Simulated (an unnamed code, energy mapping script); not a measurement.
## CoTe2 (Mattagamite): energy mapping under LDA+U (3.5 eV)

Aim: the exchange couplings of CoTe2 (Mattagamite) from the energies of a few collinear orders, and the ordering temperature that they give.

Main program and level: unnamed code; LDA with U = 3.5 eV on Co d, ortho-atomic projectors; plane waves, U on orthogonalised atomic orbitals unless named otherwise, collinear spin, no spin–orbit coupling.

The database entry behind the starting cell is an old determination (1938), so it need not match the best structure at ambient conditions.

## Step 1: The structure

The structure is orthorhombic, space group Pnnm (No. 58). Conventional cell: a = 5.301 Å, b = 6.298 Å, c = 3.882 Å, α = 90.00°, β = 90.00°, γ = 90.00°. Nearest to Co lie 6 Te at 2.55 to 2.60 Å. Te has 3 Co at 2.55 to 2.60 Å and 1 Te at 2.92 Å nearest. Farther neighbours and most contacts between anions are not listed.

Structure file:

```cif
data_structure
_symmetry_space_group_name_H-M 'Pnnm'
_symmetry_Int_Tables_number 58
_cell_length_a 5.3010
_cell_length_b 6.2980
_cell_length_c 3.8820
_cell_angle_alpha 90.000
_cell_angle_beta 90.000
_cell_angle_gamma 90.000
_cell_volume 129.60
loop_
_atom_site_label
_atom_site_type_symbol
_atom_site_symmetry_multiplicity
_atom_site_Wyckoff_symbol
_atom_site_fract_x
_atom_site_fract_y
_atom_site_fract_z
_atom_site_occupancy
Co1 Co 2 a 0.00000 0.00000 0.00000 1
Te1 Te 4 g 0.22000 0.36000 0.00000 1
```

A Hubbard U penalises fractional filling of the shell. It raises the cost of virtual hops to the neighbours, so couplings that rest on such hops usually weaken.

## Step 2: Order 1: parallel, cell A of 12 atoms

The parallel order is the zero of energy for this cell and mesh.

The input, input.yaml:

```yaml
crystal:
  lattice:
    - [5.301, 0.0, 0.0]
    - [0.0, 6.298, 3.882]
    - [0.0, -6.298, 3.882]
  atoms:
    - { symbol: Co, position: [0.0, 0.0, 0.0], spin: 3.0 }
    - { symbol: Co, position: [0.0, 0.5, 0.5], spin: 3.0 }
    - { symbol: Co, position: [0.5, 0.5, 0.0], spin: 3.0 }
    - { symbol: Co, position: [0.5, 0.0, 0.5], spin: 3.0 }
    - { symbol: Te, position: [0.22, 0.18, 0.82] }
    - { symbol: Te, position: [0.22, 0.68, 0.32] }
    - { symbol: Te, position: [0.28, 0.68, 0.82] }
    - { symbol: Te, position: [0.28, 0.18, 0.32] }
    - { symbol: Te, position: [0.78, 0.32, 0.68] }
    - { symbol: Te, position: [0.78, 0.82, 0.18] }
    - { symbol: Te, position: [0.72, 0.32, 0.18] }
    - { symbol: Te, position: [0.72, 0.82, 0.68] }
magnetization:
  spin_polarized: true
kpoints:
  mp_grid: { grid: [8, 6, 6] }
hamiltonian:
  xc: lda
  hubbard:
    sites:
      - { species: Co, l: d, u_eff: 3.5 }
      - { site: 0, l: d, u_eff: 3.5, starting_ns: [{ spin: up, occupation_matrix: co1_major }, { spin: down, occupation_matrix: co1_minor }] }
      - { site: 1, l: d, u_eff: 3.5, starting_ns: [{ spin: up, occupation_matrix: co1_major }, { spin: down, occupation_matrix: co1_minor }] }
      - { site: 2, l: d, u_eff: 3.5, starting_ns: [{ spin: up, occupation_matrix: co2_major }, { spin: down, occupation_matrix: co2_minor }] }
      - { site: 3, l: d, u_eff: 3.5, starting_ns: [{ spin: up, occupation_matrix: co2_major }, { spin: down, occupation_matrix: co2_minor }] }
    projectors: ortho-atomic
    occupation_matrices:
      co1_major:
        matrix:
          - [0.932, 0.0, 0.0, -0.029, 0.04]
          - [0.0, 0.901, 0.03, 0.0, 0.0]
          - [0.0, 0.03, 0.935, 0.0, 0.0]
          - [-0.029, 0.0, 0.0, 0.932, 0.028]
          - [0.04, 0.0, 0.0, 0.028, 0.915]
      co1_minor:
        matrix:
          - [0.833, 0.0, 0.0, -0.124, 0.194]
          - [0.0, 0.454, 0.244, 0.0, 0.0]
          - [0.0, 0.244, 0.776, 0.0, 0.0]
          - [-0.124, 0.0, 0.0, 0.781, 0.184]
          - [0.194, 0.0, 0.0, 0.184, 0.632]
      co2_major:
        matrix:
          - [0.932, 0.0, 0.0, -0.029, -0.04]
          - [0.0, 0.901, -0.03, 0.0, 0.0]
          - [0.0, -0.03, 0.935, 0.0, 0.0]
          - [-0.029, 0.0, 0.0, 0.932, -0.028]
          - [-0.04, 0.0, 0.0, -0.028, 0.915]
      co2_minor:
        matrix:
          - [0.833, 0.0, 0.0, -0.124, -0.194]
          - [0.0, 0.454, -0.244, 0.0, 0.0]
          - [0.0, -0.244, 0.776, 0.0, 0.0]
          - [-0.124, 0.0, 0.0, 0.781, -0.184]
          - [-0.194, 0.0, 0.0, -0.184, 0.632]
scf:
  occupations: { method: fermi_dirac, width: 0.05 }
output:
  eigenvalues: true
```

Command:

```sh
dft run input.yaml --threads 8 --pin off --max-ram 61440MiB --backend cuda --events-out ev --progress --plain --runs-dir out
```

Numbers of over 12 decimals in the logs are rounded to 6 here.

The log of the run:

```text
Engine: dft, aarch64-unknown-linux-gnu
Pseudopotentials: kind: paw
Pseudopotential: Co, paw, valence charge 17, recommended cutoff 420 eV (normal), Co.paw
Pseudopotential: Te, paw, valence charge 16, recommended cutoff 420 eV (normal), Te.paw
Functional definition: SPW92
  exchange = slater_x
  correlation = pw_c
[...]
Crystal: 12 atoms, lattice volume = 259.207 Å³
Basis set: ecut = 420 eV, 5073 PW (Γ)
Bands: 125, of which v1, the nominal top of the filled ones, is band 98 counted from 1 (97 counted from 0)
Symmetry: 16 space group operations
Space group: Pnnm (ITA 58), of the structure as read, at distance tolerance 6.4e-5 Å
Magnetic group: BNS 58.393 (UNI 491), of the structure as read, at distance tolerance 6.4e-5 Å
k-points: 65 of 288
Non-local potential: Co, projectors of the file, l = 0: 3, l = 1: 2, l = 2: 3, l = 3: 1
Non-local potential: Te, projectors of the file, l = 0: 2, l = 1: 2, l = 2: 2, l = 3: 2
PAW form: soft (Blöchl's): semilocal exchange-correlation on the pseudo side does not see the compensation charge
PAW frozen core: Co, regenerated for the run's functional, and the local potential with it (the file was generated under x = pbe(κ = 0.804, μ = 0.219515), c = pbe(β = 0.066725))
PAW frozen core: Te, regenerated for the run's functional, and the local potential with it (the file was generated under x = pbe(κ = 0.804, μ = 0.219515), c = pbe(β = 0.066725))
PAW one-centre angular grid: Co, 590 points (default); XC on 64 Gauss nodes
PAW one-centre angular grid: Te, 590 points (default); XC on 64 Gauss nodes
Initial density: superposition of atomic densities (chi_scale 0.1, normalization cell)
Starting moments: Σ|m| = 12 μB on 4 of 12 sites
Initial wavefunctions: pseudopotential atomic-orbital guess
[...]
Functional: x = slater, c = lda
SCF iter   1: F=—  HF=-74871.514617 eV  |F-HF|=—  |Δ(HF+E_count)|=         —  Δρ=2.00e-1 (↑3.06e-2 ↓2.00e-1)  dr2=9.29e1  dr2_m=2.94e1  M=3.031 μB ∫|m|=3.766 μB  β_m=0.30  ethr=3.10e-3  ⟨swp⟩=6.0  Hψ=59905  notcnv=0  defer=793
preconditioner: auto → Kerker (q_TF=auto, 2.604 Å⁻¹)  [metal: Δε(μ)=0.005 eV  Ē_g=10.237 eV  σ=0.050 eV  W_gap=0.03  n_scr=78 (ndim 8)  ℏωp=21.1 eV  f_vac=0.000  D(μ)=5.51/eV (n_scr^D=30)]
spin=Collinear: Kerker preconditioning applied to the charge; magnetization (m = ρ↑ − ρ↓) channel mixes plain (no charge-response kernel on spin).
SCF iter   2: F=—  HF=-74865.024110 eV  |F-HF|=—  |Δ(HF+E_count)|=    6.49e0  Δρ=8.41e-2 (↑8.41e-2 ↓3.88e-2)  dr2=7.48e0  dr2_m=6.32e0  M=4.002 μB ∫|m|=6.272 μB  β_m=0.30  ethr=3.10e-3  ⟨swp⟩=3.3  Hψ=34249  notcnv=0  defer=2176
[...]
SCF iter   6: F=—  HF=-74862.760677 eV  |F-HF|=—  |Δ(HF+E_count)|=   5.67e-3  Δρ=1.79e-2 (↑1.11e-2 ↓1.79e-2)  dr2=8.13e-2  dr2_m=4.94e-1  M=4.006 μB ∫|m|=5.936 μB  β_m=0.30  ethr=1.72e-4  ⟨swp⟩=2.0  Hψ=28419  notcnv=0  defer=2041
Mixer restart at iter 6: flushing history
spin-set hold released at iteration 6 (site moments contracting): the magnetisation degrees of freedom join the quasi-Newton model from the next iteration; the mixer history was flushed
SCF iter   7: F=—  HF=-74862.822864 eV  |F-HF|=—  |Δ(HF+E_count)|=   6.22e-2  Δρ=1.30e-2 (↑9.04e-3 ↓1.30e-2)  dr2=2.90e-2  dr2_m=2.86e-1  M=4.004 μB ∫|m|=5.881 μB  β_m=0.65  ethr=4.15e-5  ⟨swp⟩=2.0  Hψ=17338  notcnv=0  defer=2041
SCF iter   8: F=—  HF=-74862.918590 eV  |F-HF|=—  |Δ(HF+E_count)|=   9.57e-2  Δρ=6.99e-3 (↑3.89e-3 ↓6.99e-3)  dr2=2.31e-1  dr2_m=5.92e-3  M=4.002 μB ∫|m|=5.619 μB  β_m=0.49  ethr=1.48e-5  ⟨swp⟩=2.0  Hψ=28184  notcnv=0  defer=2041
SCF iter   9: F=—  HF=-74862.891108 eV  |F-HF|=—  |Δ(HF+E_count)|=   2.75e-2  Δρ=1.18e-3 (↑1.18e-3 ↓4.18e-4)  dr2=1.60e-3  dr2_m=7.05e-4  M=4.001 μB ∫|m|=5.659 μB  β_m=0.65  ethr=1.48e-5  ⟨swp⟩=2.1  Hψ=30932  notcnv=0  defer=2021
SCF iter  10: F=—  HF=-74862.891497 eV  |F-HF|=—  |Δ(HF+E_count)|=   3.89e-4  Δρ=1.10e-3 (↑1.10e-3 ↓7.04e-4)  dr2=4.88e-3  dr2_m=1.22e-4  M=4.001 μB ∫|m|=5.646 μB  β_m=0.65  ethr=8.16e-7  ⟨swp⟩=2.0  Hψ=29818  notcnv=0  defer=2021
[...]
SCF 1 converged in 15 iterations: F = -74862.893648 eV  dr2 = 9.27e-8
[...]
SCF converged after 15 iterations
[...]
k-point 1 ↑: bands = ["-81.0307", "-81.0306", "-81.0306", "-81.0306", "-44.7950", "-44.7950", "-44.7949", "-44.7949", "-44.7768", "-44.7768", "-44.7767", "-44.7767", "-44.7136", "-44.7136", "-44.7130", "-44.7129", "-24.3811", "-24.3779", "-24.3779", "-24.3777", "-24.3205", "-24.3196", "-24.3190", "-24.3135", "-24.3029", "-24.3026", "-24.3022", "-24.3010", "-24.2996", "-24.2966", "-24.2962", "-24.2941", "-24.2936",  [...]
  k-point 2 ↑: bands = ["-81.0306", "-81.0306", "-81.0306", "-81.0306", "-44.7949", "-44.7949", "-44.7949", "-44.7949", "-44.7768", "-44.7767", "-44.7767", "-44.7767", "-44.7135", "-44.7135", "-44.7131", "-44.7131", "-24.3804", "-24.3786", "-24.3779", "-24.3778", "-24.3200", "-24.3195", "-24.3177", "-24.3145", "-24.3031", "-24.3030", "-24.3004", "-24.3000", "-24.2981", "-24.2974", "-24.2959", "-24.2952", "-24.2948",  [...]
  k-point 64 ↓: bands = ["-79.7063", "-79.7063", "-79.7063", "-79.7063", "-43.5404", "-43.5404", "-43.5404", "-43.5404", "-43.4539", "-43.4539", "-43.4531", "-43.4531", "-43.4378", "-43.4378", "-43.4377", "-43.4377", "-24.3795", "-24.3795", "-24.3792", "-24.3792", "-24.3270", "-24.3270", "-24.3260", "-24.3260", "-24.3010", "-24.3010", "-24.3001", "-24.3001", "-24.3001", "-24.3001", "-24.2993", "-24.2993", "-24.2988", [...]
Occupation matrices written to <dir>
```

Elapsed: 4.4 s, on 1 × NVIDIA GB200 with 8 threads of Arm Neoverse V2, shared host; peak memory 1.8 GiB; 15 s of CPU time.

The column dr2 measures how far the density is from self-consistency, as an energy; F and HF (Harris–Foulkes) agree once it is small.

Spin moment in the sphere by atom:

```csv
atom,spin moment in the sphere (μB)
Co1,1.16
Co2,1.16
Co3,1.16
Co4,1.16
Te5,-0.04
Te6,-0.04
Te7,-0.04
Te8,-0.04
Te9,-0.04
Te10,-0.04
Te11,-0.04
Te12,-0.04
```

The run ends ferromagnetic.

## Step 3: Order 2: compensated +−+−, cell A of 12 atoms

This order reverses 2 of the 2 neighbours at 3.88 Å, 4 of the 8 neighbours at 4.55 Å and 0 of the 2 neighbours at 5.30 Å, counted for an average magnetic atom.

input.yaml, as its differences from that of step 2:

```diff
@@ -7,5 +7,5 @@
     - { symbol: Co, position: [0.0, 0.0, 0.0], spin: 3.0 }
-    - { symbol: Co, position: [0.0, 0.5, 0.5], spin: 3.0 }
+    - { symbol: Co, position: [0.0, 0.5, 0.5], spin: -3.0 }
     - { symbol: Co, position: [0.5, 0.5, 0.0], spin: 3.0 }
-    - { symbol: Co, position: [0.5, 0.0, 0.5], spin: 3.0 }
+    - { symbol: Co, position: [0.5, 0.0, 0.5], spin: -3.0 }
     - { symbol: Te, position: [0.22, 0.18, 0.82] }
@@ -28,5 +28,5 @@
       - { site: 0, l: d, u_eff: 3.5, starting_ns: [{ spin: up, occupation_matrix: co1_major }, { spin: down, occupation_matrix: co1_minor }] }
-      - { site: 1, l: d, u_eff: 3.5, starting_ns: [{ spin: up, occupation_matrix: co1_major }, { spin: down, occupation_matrix: co1_minor }] }
+      - { site: 1, l: d, u_eff: 3.5, starting_ns: [{ spin: up, occupation_matrix: co1_minor }, { spin: down, occupation_matrix: co1_major }] }
       - { site: 2, l: d, u_eff: 3.5, starting_ns: [{ spin: up, occupation_matrix: co2_major }, { spin: down, occupation_matrix: co2_minor }] }
-      - { site: 3, l: d, u_eff: 3.5, starting_ns: [{ spin: up, occupation_matrix: co2_major }, { spin: down, occupation_matrix: co2_minor }] }
+      - { site: 3, l: d, u_eff: 3.5, starting_ns: [{ spin: up, occupation_matrix: co2_minor }, { spin: down, occupation_matrix: co2_major }] }
     projectors: ortho-atomic
```

The log of the run:

```text
[...]
Crystal: 12 atoms, lattice volume = 259.207 Å³
Basis set: ecut = 420 eV, 5073 PW (Γ)
Bands: 125, of which v1, the nominal top of the filled ones, is band 98 counted from 1 (97 counted from 0)
Symmetry: 4 space group operations
[...]
k-points: 100 of 288
[...]
Starting moments: Σ|m| = 12 μB on 4 of 12 sites
Starting magnetic order: antiferromagnet; a translation exchanges its spin sublattices: spin-degenerate at every k-point
[...]
the translation (0, 0.5, 0.5) carries every atom to within crystal.symmetry.tolerance of an atom of its element with the starting moment reversed, but both spin channels are solved: the dense algebra is the device's
SCF iter   1: F=—  HF=-74871.449518 eV  |F-HF|=—  |Δ(HF+E_count)|=         —  Δρ=1.47e-1 (↑1.47e-1 ↓1.47e-1)  dr2=9.72e1  dr2_m=3.09e1  M=0.000 μB ∫|m|=3.693 μB  β_m=0.30  ethr=3.10e-3  ⟨swp⟩=6.0  Hψ=92372  notcnv=0  defer=1353
[...]
SCF iter   2: F=—  HF=-74864.668175 eV  |F-HF|=—  |Δ(HF+E_count)|=    6.78e0  Δρ=6.58e-2 (↑6.58e-2 ↓6.58e-2)  dr2=8.27e0  dr2_m=5.81e0  M=-0.000 μB ∫|m|=6.173 μB  β_m=0.30  ethr=3.10e-3  ⟨swp⟩=3.0  Hψ=52304  notcnv=0  defer=3328
[...]
SCF iter   6: F=—  HF=-74862.321879 eV  |F-HF|=—  |Δ(HF+E_count)|=   5.10e-2  Δρ=5.77e-3 (↑5.77e-3 ↓5.77e-3)  dr2=1.62e-2  dr2_m=7.44e-2  M=0.000 μB ∫|m|=5.783 μB  β_m=0.30  ethr=1.37e-4  ⟨swp⟩=2.0  Hψ=43300  notcnv=0  defer=3350
[...]
SCF iter   7: F=—  HF=-74862.359558 eV  |F-HF|=—  |Δ(HF+E_count)|=   3.77e-2  Δρ=7.08e-3 (↑7.08e-3 ↓7.07e-3)  dr2=7.06e-2  dr2_m=8.57e-2  M=-0.000 μB ∫|m|=5.634 μB  β_m=0.65  ethr=8.28e-6  ⟨swp⟩=2.0  Hψ=43254  notcnv=0  defer=3350
[...]
SCF iter  18: F=-74862.444950 eV  HF=-74862.444950 eV  |F-HF|=1.54e-8  |Δ(HF+E_count)|=   1.17e-8  Δρ=1.65e-6 (↑1.44e-6 ↓1.65e-6)  dr2=1.80e-8  dr2_m=5.78e-10  M=-0.000 μB ∫|m|=4.967 μB  β_m=1.00  ethr=1.43e-11  ⟨swp⟩=1.0  Hψ=67396  notcnv=0
[...]
SCF iter  19: F=-74862.444948 eV  HF=-74862.444951 eV  |F-HF|=2.54e-6  |Δ(HF+E_count)|=   1.83e-7  Δρ=1.81e-5 (↑1.52e-5 ↓1.81e-5)  dr2=2.74e-6  dr2_m=8.18e-9  M=0.000 μB ∫|m|=4.967 μB  β_m=1.00  ethr=9.20e-12  ⟨swp⟩=3.0  Hψ=44063  notcnv=0  κ⁻¹=1.0e0(r=1)
[...]
SCF 1 converged in 20 iterations: F = -74862.444950 eV  dr2 = 4.30e-8
[...]
SCF converged after 20 iterations
[...]
Occupation matrices written to <dir>
```

The job ended after 8.6 s (1 × NVIDIA GB200 with 8 threads; peak memory 2.2 GiB; 34 s of CPU time).

Spin moment in the sphere by atom:

```csv
atom,spin moment in the sphere (μB)
Co1,1.03
Co2,-1.03
Co3,1.03
Co4,-1.03
Te5,-0.01
Te6,0.01
Te7,-0.01
Te8,0.01
Te9,0.01
Te10,-0.01
Te11,-0.01
Te12,0.01
```

The run ends antiferromagnetic, 113.23 meV a magnetic atom above the parallel order of its cell (energies taken at zero occupation width, not the printed F).

## Step 4: Order 3: parallel, cell B of 6 atoms

A new cell needs its own zero of energy.

The input, input.yaml:

```yaml
crystal:
  lattice:
    - [0.0, 0.0, 3.882]
    - [5.301, 0.0, 0.0]
    - [0.0, 6.298, 0.0]
  atoms:
    - { symbol: Co, position: [0.0, 0.0, 0.0], spin: 3.0 }
    - { symbol: Co, position: [0.5, 0.5, 0.5], spin: 3.0 }
    - { symbol: Te, position: [0.0, 0.22, 0.36] }
    - { symbol: Te, position: [0.5, 0.28, 0.86] }
    - { symbol: Te, position: [0.0, 0.78, 0.64] }
    - { symbol: Te, position: [0.5, 0.72, 0.14] }
magnetization:
  spin_polarized: true
kpoints:
  mp_grid: { grid: [10, 8, 6] }
hamiltonian:
  xc: lda
  hubbard:
    sites:
      - { species: Co, l: d, u_eff: 3.5 }
      - { site: 0, l: d, u_eff: 3.5, starting_ns: [{ spin: up, occupation_matrix: co1_major }, { spin: down, occupation_matrix: co1_minor }] }
      - { site: 1, l: d, u_eff: 3.5, starting_ns: [{ spin: up, occupation_matrix: co2_major }, { spin: down, occupation_matrix: co2_minor }] }
    projectors: ortho-atomic
    occupation_matrices:
      co1_major:
        matrix:
          - [0.932, 0.0, 0.0, -0.029, 0.04]
          - [0.0, 0.901, 0.03, 0.0, 0.0]
          - [0.0, 0.03, 0.935, 0.0, 0.0]
          - [-0.029, 0.0, 0.0, 0.932, 0.028]
          - [0.04, 0.0, 0.0, 0.028, 0.915]
      co1_minor:
        matrix:
          - [0.833, 0.0, 0.0, -0.124, 0.194]
          - [0.0, 0.454, 0.244, 0.0, 0.0]
          - [0.0, 0.244, 0.776, 0.0, 0.0]
          - [-0.124, 0.0, 0.0, 0.781, 0.184]
          - [0.194, 0.0, 0.0, 0.184, 0.632]
      co2_major:
        matrix:
          - [0.932, 0.0, 0.0, -0.029, -0.04]
          - [0.0, 0.901, -0.03, 0.0, 0.0]
          - [0.0, -0.03, 0.935, 0.0, 0.0]
          - [-0.029, 0.0, 0.0, 0.932, -0.028]
          - [-0.04, 0.0, 0.0, -0.028, 0.915]
      co2_minor:
        matrix:
          - [0.833, 0.0, 0.0, -0.124, -0.194]
          - [0.0, 0.454, -0.244, 0.0, 0.0]
          - [0.0, -0.244, 0.776, 0.0, 0.0]
          - [-0.124, 0.0, 0.0, 0.781, -0.184]
          - [-0.194, 0.0, 0.0, -0.184, 0.632]
scf:
  occupations: { method: fermi_dirac, width: 0.05 }
output:
  eigenvalues: true
```

The log of the run:

```text
[...]
device memory: the entry about to start is reckoned to put 20.4 GiB on a device that reports 182.5 GiB free
GPU FFT provider: cuFFT
GPU libraries: cuBLAS 13.8.1, cuFFT 12.4.0, cuSOLVER 12.3.2
GPU matrix products: emulated (plane waves: as basis.precision tells), large ones in fixed point in workspaces of 1.00 GiB
Crystal: 6 atoms, lattice volume = 129.603 Å³
[...]
k-point 1 ↑: bands = [... 45 lower, 10.4858, 10.9212, 11.7113, 12.5354, 13.8719, 14.1763, 14.4480, 14.8142, ... 10 higher]
  k-point 2 ↑: bands = [... 45 lower, 10.7647, 11.0486, 11.9555, 12.0498, 13.2941, 13.7436, 14.6499, 14.8070, ... 10 higher]
  k-point 119 ↓: bands = [... 45 lower, 11.1946, 11.4974, 11.4974, 13.6434, 13.6434, 14.7522, 14.7522, 15.1971, ... 10 higher]
Occupation matrices written to <dir>
[key lines of the parts left out:]
SCF converged after 15 iterations
Magnetization: 2.0011 μB (50.0005 up, 47.9995 down)
Free energy (F): -37431.446182 eV
Fermi energy:    13.068605 eV
```

Run time: 2.7 s. Hardware: 1 × NVIDIA GB200 with 8 threads; peak memory 1.5 GiB; 9.1 s of CPU time.

The run ends ferromagnetic. For each magnetic atom its energy differs from the parallel run of the first cell by 0.39 meV, an error that one common reference would have brought in.

## Step 5: Order 4: compensated +−, cell B of 6 atoms

This order reverses 0 of the 2 neighbours at 3.88 Å, 8 of the 8 neighbours at 4.55 Å and 0 of the 2 neighbours at 5.30 Å, counted for an average magnetic atom.

input.yaml, as its differences from that of step 4:

```diff
@@ -7,3 +7,3 @@
     - { symbol: Co, position: [0.0, 0.0, 0.0], spin: 3.0 }
-    - { symbol: Co, position: [0.5, 0.5, 0.5], spin: 3.0 }
+    - { symbol: Co, position: [0.5, 0.5, 0.5], spin: -3.0 }
     - { symbol: Te, position: [0.0, 0.22, 0.36] }
@@ -22,3 +22,3 @@
       - { site: 0, l: d, u_eff: 3.5, starting_ns: [{ spin: up, occupation_matrix: co1_major }, { spin: down, occupation_matrix: co1_minor }] }
-      - { site: 1, l: d, u_eff: 3.5, starting_ns: [{ spin: up, occupation_matrix: co2_major }, { spin: down, occupation_matrix: co2_minor }] }
+      - { site: 1, l: d, u_eff: 3.5, starting_ns: [{ spin: up, occupation_matrix: co2_minor }, { spin: down, occupation_matrix: co2_major }] }
     projectors: ortho-atomic
```

The log of the run:

```text
[...]
Crystal: 6 atoms, lattice volume = 129.603 Å³
Basis set: ecut = 420 eV, 2557 PW (Γ)
Bands: 63, of which v1, the nominal top of the filled ones, is band 49 counted from 1 (48 counted from 0)
Symmetry: 4 space group operations
[...]
k-points: 156 of 480
[...]
Starting moments: Σ|m| = 6 μB on 2 of 6 sites
[...]
k-point 1 ↑: bands = [... 45 lower, 11.3569, 11.5469, 12.6137, 12.7191, 13.9094, 14.6488, 14.7742, 15.5396, ... 7 higher]
  k-point 2 ↑: bands = [... 45 lower, 11.3398, 11.5483, 12.2537, 12.7555, 13.3837, 14.3586, 14.7275, 15.2090, ... 7 higher]
  k-point 155 ↓: bands = [... 45 lower, 11.2022, 11.2400, 11.5055, 13.4595, 13.5368, 13.5645, 13.6457, 14.5231, ... 6 higher]
Occupation matrices written to <dir>
[key lines of the parts left out:]
SCF converged after 20 iterations
Magnetization: -0.0001 μB (48.9999 up, 49.0001 down)
Free energy (F): -37431.207351 eV
Fermi energy:    13.084011 eV
```

It took 4.5 s on 1 × NVIDIA GB200 with 8 threads; peak memory 1.6 GiB.

The run ends antiferromagnetic, 122.33 meV a magnetic atom above the parallel order of its cell (energies taken at zero occupation width, not the printed F).

(Part 1 of 2 ends here.)

[Logs and program files are shortened in this print: banners, set-up blocks, solver, clock and traceback lines can be left out without a mark of their own.]

[Logs are printed without paths, hosts, clocks, repeated set-up lines and the standing remarks that a program may print on its own settings, such as how far it seeks lower states.]

[Hosts, paths, dates, database ids (printed as entryN), source tags and the programs' standing remarks are cut or masked in the printed files.]

[Where a cell is said to come from a database of computed structures, the database is the Materials Project.]
